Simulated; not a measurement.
# Collinear magnetic orders of EuMg2Bi2, part 2 of 2

Aim: find out whether EuMg2Bi2 carries moments, and which collinear order costs least.

Plane-wave spin-polarised DFT; first run at PBE with U = 6 eV on Eu f; each input names its own settings.

So far. Step 2 (Order 1, typed as ferro +): The run ends ferromagnetic, with moments up to 6.96 μB.

In doubt: couplings from runs with rigid moments are approximate, which bears on exchange couplings and what follows from them.

## (3) Order 2, typed as antiferro q=(0,1/2,0) +−

Level of this step: PBE with U = 6 eV on Eu f; plane-wave spin-polarised DFT, collinear, default PAW files, self-consistent single point.

Wavevectors q are in fractions of the reciprocal vectors of the first cell as typed.

Opposed moments come next; the k mesh has the same density, so that energies compare.

The cell is doubled to 10 atoms to hold this order.

input.yaml reads:

```yaml
crystal:
  lattice:
    - [4.7716, 0.0, 0.0]
    - [-4.7716, 8.2646536334, 0.0]
    - [0.0, 0.0, 7.8365]
  atoms:
    - { symbol: Eu, position: [0.0, 0.0, 0.0], spin: 7.0 }
    - { symbol: Eu, position: [0.0, 0.5, 0.0], spin: -7.0 }
    - { symbol: Mg, position: [0.6666666667, 0.1666666666, 0.6276] }
    - { symbol: Mg, position: [0.6666666667, 0.6666666666, 0.6276] }
    - { symbol: Mg, position: [0.3333333333, 0.3333333334, 0.3724] }
    - { symbol: Mg, position: [0.3333333333, 0.8333333333, 0.3724] }
    - { symbol: Bi, position: [0.6666666667, 0.1666666666, 0.24992] }
    - { symbol: Bi, position: [0.6666666667, 0.6666666666, 0.24992] }
    - { symbol: Bi, position: [0.3333333333, 0.3333333334, 0.75008] }
    - { symbol: Bi, position: [0.3333333333, 0.8333333333, 0.75008] }
magnetization:
  spin_polarized: true
kpoints:
  mp_grid: { grid: [8, 4, 6] }
hamiltonian:
  xc: pbe
  hubbard: { sites: [{ species: Eu, l: f, u_eff: 6.0 }] }
scf:
  occupations: { method: fermi_dirac, width: 0.15 }
  lower_state_search: "off"
checkpoint:
  write: ground.run
  compress: false
  write_wavefunctions: false
  write_every: 100000
```

Run with:

```console
> dft run input.yaml --threads 4 --pin off --max-ram 8192MiB --backend cpu --events-out ev --progress --plain --runs-dir out
```

Numbers of over 12 decimals in the logs are rounded to 6 here.

The program printed:

```text
[...]
Crystal: 10 atoms, lattice volume = 309.037 Å³
Basis set: ecut = 420 eV, 6023 PW (Γ)
Bands: 89, of which v1, the nominal top of the filled ones, is band 67 counted from 1 (66 counted from 0)
Symmetry: 4 space group operations
[...]
k-points: 66 of 192
[...]
Starting moments: Σ|m| = 14 μB on 2 of 10 sites
Starting magnetic order: antiferromagnet; a translation exchanges its spin sublattices: spin-degenerate at every k-point
[...]
WARN: the translation (0, 0.5, 0) carries every atom to within crystal.symmetry.tolerance of an atom of its element with the starting moment reversed, but both spin channels are solved: site 4 translated lies 7.07e-11 (fractional; 4.13e-10 Å) from site 5 (counted from 0 in this solve's list of atoms, which can differ from the deck's where the deck declares a space group, asks for a supercell or sets defects), and one [...]
SCF iter   1: F=—  HF=-74817.144145 eV  |F-HF|=—  |Δ(HF+E_count)|=         —  Δρ=1.47e-1 (↑1.47e-1 ↓1.47e-1)  dr2=1.01e1  dr2_m=5.94e1  M=-0.000 μB ∫|m|=15.151 μB  β_m=1.00  ethr=3.10e-3  ⟨swp⟩=6.7  Hψ=50927  notcnv=0
[...]
SCF iter  14: F=-74819.851859 eV  HF=-74819.851859 eV  |F-HF|=1.31e-10  |Δ(HF+E_count)|=   1.05e-6  Δρ=1.42e-6 (↑1.42e-6 ↓1.42e-6)  dr2=4.44e-8  dr2_m=6.23e-10  M=0.000 μB ∫|m|=14.410 μB  ethr=7.46e-11  ⟨swp⟩=15.3  Hψ=62725  notcnv=0
SCF 1, on 89 bands, converged in 14 iterations: F = -74819.851859 eV; the run's SCF on all bands comes behind
[...]
SCF converged after 14 iterations
Magnetization: 0.0000 μB (67.0000 up, 67.0000 down)
Absolute magnetization: 14.4102 μB (∫|ρ↑−ρ↓|, with the PAW one-centre terms)
[...]
Per-site moments (μB) at R_I (Å): [(6.961505, 1.394293), (-6.961505, 1.394293), (0.00487388, 1.203386), (-0.00487388, 1.203386), (-0.00487388, 1.203386), (0.00487388, 1.203386), (-0.00366357, 1.203386), (0.00366357, 1.203386), (0.00366357, 1.203386), (-0.00366357, 1.203386)]
Free energy (F): -74819.851859 eV
[...]
Internal energy: -74819.823504 eV  (E = F + TS)
E sigma→0 (E₀):  -74819.837681 eV
Entropy (-TS):   -0.028356 eV (-2.836 meV/atom)
Fermi energy:    8.662966 eV
[...]
--- Band table (eV; the first three rows and the last of 132) ---
  k-point 0 ↑: bands = [... 63 lower, 7.1584, 8.3835, 8.3850, 8.4290, 8.9094, 9.0190, 9.3810, 10.4187, ... 18 higher]
  k-point 1 ↑: bands = [... 63 lower, 7.2719, 7.5978, 8.2675, 8.2689, 9.0682, 9.3587, 9.6536, 10.2539, ... 18 higher]
  k-point 2 ↑: bands = [... 63 lower, 7.3252, 7.4523, 8.0157, 8.0176, 9.1883, 9.3638, 9.9363, 10.0782, ... 18 higher]
  k-point 65 ↓: bands = [... 63 lower, 6.8045, 6.9248, 7.1206, 7.2743, 9.8860, 9.9830, 10.1817, 10.1940, ... 18 higher]
Bands: 91, of which v1, the nominal top of the filled ones, is band 67 counted from 1 (66 counted from 0)
[...]
the translation (0, 0.5, 0) carries every atom to within crystal.symmetry.tolerance of an atom of its element with the starting moment reversed, but both spin channels are solved: site 4 translated lies 7.07e-11 (fractional; 4.13e-10 Å) from site 5 (counted from 0 in this solve's list of atoms, which can differ from the deck's where the deck declares a space group, asks for a supercell or sets defects), and one chann [...]
[...]
SCF iter   3: F=-74819.851859 eV  HF=-74819.851859 eV  |F-HF|=1.10e-8  |Δ(HF+E_count)|=   4.74e-9  Δρ=7.73e-7 (↑7.71e-7 ↓7.73e-7)  dr2=1.20e-8  dr2_m=2.67e-10  M=0.000 μB ∫|m|=14.410 μB  ethr=1.79e-11  ⟨swp⟩=1.6  Hψ=27063  notcnv=0
SCF 2 converged in 3 iterations: F = -74819.851859 eV  dr2 = 1.20e-8
SCF converged after 17 iterations (14 of them on 89 bands)
Magnetization: 0.0000 μB (67.0000 up, 67.0000 down)
Absolute magnetization: 14.4102 μB (∫|ρ↑−ρ↓|, with the PAW one-centre terms)
[...]
Per-site moments (μB) at R_I (Å): [(6.961505, 1.394293), (-6.961505, 1.394293), (0.00487388, 1.203386), (-0.00487381, 1.203386), (-0.00487381, 1.203386), (0.00487388, 1.203386), (-0.00366368, 1.203386), (0.00366355, 1.203386), (0.00366355, 1.203386), (-0.00366368, 1.203386)]
Free energy (F): -74819.851859 eV
[...]
Internal energy: -74819.823503 eV  (E = F + TS)
E sigma→0 (E₀):  -74819.837681 eV
Entropy (-TS):   -0.028357 eV (-2.836 meV/atom)
Fermi energy:    8.662978 eV
[...]
--- Band table (eV; the first three rows and the last of 132) ---
  k-point 0 ↑: bands = [... 63 lower, 7.1584, 8.3836, 8.3850, 8.4291, 8.9094, 9.0190, 9.3810, 10.4187, ... 20 higher]
  k-point 1 ↑: bands = [... 63 lower, 7.2719, 7.5978, 8.2675, 8.2689, 9.0682, 9.3587, 9.6536, 10.2539, ... 20 higher]
  k-point 2 ↑: bands = [... 63 lower, 7.3252, 7.4523, 8.0157, 8.0177, 9.1883, 9.3638, 9.9363, 10.0782, ... 20 higher]
  k-point 65 ↓: bands = [... 63 lower, 6.8045, 6.9248, 7.1206, 7.2743, 9.8860, 9.9830, 10.1817, 10.1940, ... 20 higher]
Occupation matrices written to <dir>
```

It took 75 s on 4 threads of Intel Xeon 6975P-C (Granite Rapids), shared host; peak memory 3.1 GiB; 4.9 min of CPU time.

Site moment by atom:

```
atom  site moment (μB)
 Eu1              6.96
 Eu2             -6.96
 Mg3              0.00
 Mg4              0.00
 Mg5              0.00
 Mg6              0.00
 Bi7              0.00
 Bi8              0.00
 Bi9              0.00
Bi10              0.00
```

The run ends antiferromagnetic, with moments up to 6.96 μB, 0.0851 meV an atom below the first run in free energy.

## (4) The states side by side

Lowest of the starts tried; no proof of the ground state. Ranking, by row:

```
             typed order        final state  order kept  energy over the lowest (meV an atom)  energy (meV a magnetic atom)  largest moment (μB)  net moment (μB a cell)  atoms
antiferro q=(0,1/2,0) +-  antiferromagnetic         yes                                     0                             0                6.962                       0     10
                 ferro +      ferromagnetic         yes                                 0.085                         0.425                6.957                   7.003      5
```

## (5) Outcome

| Quantity | Value |
| --- | --- |
| lowest state found | antiferromagnetic (typed antiferro q=(0,1/2,0) +−) |
| largest site moment in that state | 6.96 μB |
| net moment a cell in that state | 0 μB |
| next state | ferromagnetic, 0.425 meV a magnetic atom higher |

In words: Of the runs that finished, the antiferromagnetic state from the start «antiferro q=(0,1/2,0) +−» lies lowest, with moments up to 6.96 μB, 0.43 meV a magnetic atom below the next, a ferromagnetic state. The two lowest states lie so close that the mesh, the functional or spin–orbit coupling could swap them. The moments on Eu change by no more than 1 % between the orders, so they keep their size. A coupling run on the lowest state with moments reads a negative rotation (-1.1 meV a cell at q = (0.00, 0.00, -0.50) of its cell, a point of a coarse mesh), so another order, collinear or not, may lie lower; for orders in the ranking the self-consistent energies outweigh this reading. These are free energies at a smearing of 0.15 eV; extrapolated to zero width the step to the next state is 0.834 meV a magnetic atom.

Caveats: Only 2 distinct end states were reached, which is no proof of the ground state: further patterns and wavevectors are not in the ranking. The cell is a database entry; whether it is the phase that this substance takes at low temperature was not checked, so the results belong to this structure alone. The program's own search for lower states was off in the run that this rests on. The 4f shell is half filled, so it carries no orbital moment to first order.

[Logs and program files are shortened in this print: banners, set-up blocks, solver, clock and traceback lines can be left out without a mark of their own.]

[Logs are printed without paths, hosts, clocks, repeated set-up lines and the standing remarks that a program may print on its own settings, such as how far it seeks lower states.]

[Hosts, paths, dates, database ids (printed as entryN), source tags and the programs' standing remarks are cut or masked in the printed files.]

[Where a cell is said to come from a database of computed structures, the database is the Materials Project.]
